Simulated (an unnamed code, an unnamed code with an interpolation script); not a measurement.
# PbS (Pnma): what limits a Wannier interpolation of GW, part 2 of 2

Aim: vary the Wannier model and the GW settings for PbS (Pnma) and see what the interpolated bands lose.

unnamed code; maximally localised Wannier functions, LDA, plane waves, PAW. Known limits of the many-body steps: not at the basis limit; model gap, bands may invert with spin-orbit coupling; mesh may overstate the screening; no spin-orbit coupling; coarse k mesh.

So far. Step 3 (Wannier model on 2×4×4): Near the gap the model misses directly solved bands by 18.7 meV r.m.s. and by 149 meV at most in the window tested. This tests the starting bands, not the corrections carried with them.

## Step 5: G0W0: 2×4×4 mesh, 1474 empty bands, screening to 210 eV

G0W0 replaces the xc potential by the self-energy, built once from these orbitals. Only a window of levels is corrected, while the sums run over the empty bands that the input names.

This step: G0W0 on LDA, plane waves, PAW.

The input, input.yaml:

```yaml
crystal:
  lattice:
    - [8.43319393, 0.0, 0.0]
    - [0.0, 4.23050716, 0.0]
    - [0.0, 0.0, 5.9824948]
  atoms:
    - { symbol: Pb, position: [0.12376494, 0.75, 0.75008876] }
    - { symbol: Pb, position: [0.62376494, 0.75, 0.74991124] }
    - { symbol: Pb, position: [0.87623506, 0.25, 0.24991124] }
    - { symbol: Pb, position: [0.37623506, 0.25, 0.25008876] }
    - { symbol: S, position: [0.87475634, 0.25, 0.75094903] }
    - { symbol: S, position: [0.37475634, 0.25, 0.74905097] }
    - { symbol: S, position: [0.12524366, 0.75, 0.24905097] }
    - { symbol: S, position: [0.62524366, 0.75, 0.25094903] }
kpoints:
  mp_grid: { grid: [2, 4, 4] }
hamiltonian:
  xc: lda
scf:
  occupations: { method: fixed }
gw:
  n_empty_bands: 1474
  ecut_chi: 210.0
  qp_bands: [v12, c8]
  screening: { model: contour_deformation }
```

Launch:

```
$ dft run input.yaml --threads 16 --pin off --max-ram 64512MiB --backend cuda --events-out ev --progress --plain --runs-dir out --devices 1 --max-vram 78GiB
```

Numbers of over 12 decimals in the logs are rounded to 6 here.

Log:

```text
GPUs: using 1 of 1 available (devices: 1).
[...]
Crystal: 8 atoms, lattice volume = 213.436 Å³
Basis set: ecut = 420 eV, 4169 PW (Γ)
Bands: 48, of which v1, the nominal top of the filled ones, is band 40 counted from 1 (39 counted from 0)
Symmetry: 8 space group operations
[...]
k-points: 18 of 32
[...]
17    36      4.8730   -16.3279     2.3137   -13.7027  0.6700     4.5428     4.5616  root ?
[...]
17    45     11.1073    -9.2969    -4.3669   -13.8547  0.7078    11.3032    11.2982  root
    17    46     11.1073    -9.2969    -4.3669   -13.8547  0.7078    11.3032    11.2982  root
    17    47     11.1073    -9.2969    -4.3669   -13.8547  0.7078    11.3032    11.2982  root
    17    48     11.1073    -9.2969    -4.3669   -13.8547  0.7078    11.3032    11.2982  root
[key lines of the parts left out:]
SCF converged after 6 iterations
Free energy (F): -49891.581721 eV
Fermi energy:    7.749998 eV
```

Run time: 3.3 min. Hardware: 1 × NVIDIA GB200 (shared by 2 runs) with 16 threads of Arm Neoverse V2, shared host; peak memory 5.6 GiB.

The G0W0 gap on the mesh is 0.711 eV.

## Step 6: G0W0: 2×4×4 mesh, 685 empty bands, screening to 126 eV

Edit input.yaml of step 5 so:

```diff
@@ -21,4 +21,4 @@
 gw:
-  n_empty_bands: 1474
-  ecut_chi: 210.0
+  n_empty_bands: 685
+  ecut_chi: 126
   qp_bands: [v12, c8]
```

Log:

```text
GPUs: using 1 of 1 available (devices: 1).
[...]
Crystal: 8 atoms, lattice volume = 213.436 Å³
Basis set: ecut = 420 eV, 4169 PW (Γ)
Bands: 48, of which v1, the nominal top of the filled ones, is band 40 counted from 1 (39 counted from 0)
Symmetry: 8 space group operations
[...]
k-points: 18 of 32
[...]
15    38      5.6588   -16.7966     2.0576   -14.5363  0.6859     5.4502     5.4561  root
    15    39      5.6588   -16.7966     2.0576   -14.5363  0.6859     5.4502     5.4561  root
[...]
17    45     11.1073    -9.2969    -4.2633   -13.8547  0.7088    11.4215    11.4018  root
    17    46     11.1073    -9.2969    -4.2633   -13.8547  0.7088    11.4215    11.4018  root
    17    47     11.1073    -9.2969    -4.2633   -13.8547  0.7088    11.4215    11.4018  root
    17    48     11.1073    -9.2969    -4.2633   -13.8547  0.7088    11.4215    11.4018  root
[key lines of the parts left out:]
SCF converged after 6 iterations
```

Wall time 45 s (1 × NVIDIA GB200 (shared by 2 runs) with 16 threads); peak memory 2.9 GiB.

The G0W0 gap on the mesh is 0.592 eV.

## Step 7: G0W0: 2×4×4 mesh, 1474 empty bands, screening to 210 eV, plasmon pole

Edit input.yaml of step 6 so:

```diff
@@ -21,5 +21,5 @@
 gw:
-  n_empty_bands: 685
-  ecut_chi: 126
+  n_empty_bands: 1474
+  ecut_chi: 210.0
   qp_bands: [v12, c8]
-  screening: { model: contour_deformation }
+  screening: { model: godby_needs }
```

Log:

```text
GPUs: using 1 of 1 available (devices: 1).
[...]
Crystal: 8 atoms, lattice volume = 213.436 Å³
Basis set: ecut = 420 eV, 4169 PW (Γ)
Bands: 48, of which v1, the nominal top of the filled ones, is band 40 counted from 1 (39 counted from 0)
Symmetry: 8 space group operations
[...]
k-points: 18 of 32
[...]
15    39      5.6588   -16.7966     1.8882   -14.5363  0.7714     5.2812     5.2867  root
[...]
17    45     11.1073    -9.2969    -4.2680   -13.8547  0.7844    11.3987    11.3971  root
    17    46     11.1073    -9.2969    -4.2680   -13.8547  0.7844    11.3987    11.3971  root
    17    47     11.1073    -9.2969    -4.2680   -13.8547  0.7844    11.3987    11.3971  root
    17    48     11.1073    -9.2969    -4.2680   -13.8547  0.7844    11.3987    11.3971  root
[key lines of the parts left out:]
SCF converged after 6 iterations
Free energy (F): -49891.581721 eV
Fermi energy:    7.749998 eV
```

Elapsed: 4.1 min, on 1 × NVIDIA GB200 (shared by 2 runs) with 16 threads; peak memory 14 GiB; 26 min of CPU time.

The G0W0 gap on the mesh is 0.661 eV.

## Step 8: Interpolated results

Times are wall times on 1 × NVIDIA GB200 (shared by 2 runs) with 16 threads of Arm Neoverse V2, shared host, good to a factor of about two.

| GW mesh | empty bands | cutoff (eV) | frequency | gap on mesh (eV) | gap over zone (eV) | direct gap (eV) | valence width (eV) | GW time |
| --- | --- | --- | --- | --- | --- | --- | --- | --- |
| 2×4×4 | 1474 | 210 | contour deformation | 0.711 | 0.711 | 0.724 | 4.956 | 3.3 min |
| 2×4×4 | 685 | 126 | contour deformation | 0.592 | 0.592 | 0.606 | 5.083 | 45 s |
| 2×4×4 | 1474 | 210 | plasmon pole | 0.661 | 0.661 | 0.675 | 5.310 | 4.1 min |

## Step 9: Outcome

| Item | Value |
| --- | --- |
| 2×4×4 mesh, 1474 empty bands, screening to 210 eV | 0.71 eV |
| 2×4×4 mesh, 685 empty bands, screening to 126 eV | 0.59 eV |
| 2×4×4 mesh, 1474 empty bands, screening to 210 eV, plasmon pole | 0.66 eV |

The largest change, −0.12 eV in the gap over the zone, comes with 2×4×4 mesh, 685 empty bands, screening to 126 eV. The first run is a reference, not a converged one, and where a row moves several settings no single cause can be named. Coarser Wannier mesh (2×4×4): the miss near the gap goes from 2 (the model on 4×8×8) to 19 meV and the total spread from 75.4 to 65.7 Å². With 2×4×4 mesh, 685 empty bands, screening to 126 eV the gap over the zone moves by −0.12 eV and that on the mesh by −0.12 eV. With 2×4×4 mesh, 1474 empty bands, screening to 210 eV, plasmon pole the gap over the zone moves by −0.05 eV and that on the mesh by −0.05 eV. Gaps over the zone and on the mesh differ where an edge lies off the mesh, or where a GW run starts from another density: the starting gap over the zone is 0.291 eV, on the GW meshes it is 0.291 eV. The 2×4×4 mesh is coarse for this cell (its supercell is 17 Å along the shortest edge). The RPA ε∞ on it, from the LDA start, is 61.17, 62.15 and 62.77; such meshes misread the long-range screening, most where the gap is narrow. Where an edge is built on 6p states of lead, bismuth or thallium, scalar-relativistic gaps usually stand too wide, by a few tenths to over one eV. With atoms this heavy and so narrow a gap, spin-orbit coupling can invert the bands. These scalar-relativistic gaps are then model values, not to be set against experiment, and a spin-orbit change taken from DFT can't simply be added. The RPA ε∞ on this mesh reaches over 25; with a narrow direct gap a coarse mesh can overstate it, and the correction is then too small.

[Paths, hosts, dates, memory and timing lines, banners, echoed tables and standing remarks are left out of the program output.]

[Logs are printed without paths, hosts, clocks, repeated set-up lines and the standing remarks that a program may print on its own settings, such as how far it seeks lower states.]

[Runs of the session that timed out or met a known fault of the program may be left out.]

[Hosts, paths, dates, database ids (printed as entryN), source tags and the programs' standing remarks are cut or masked in the printed files.]
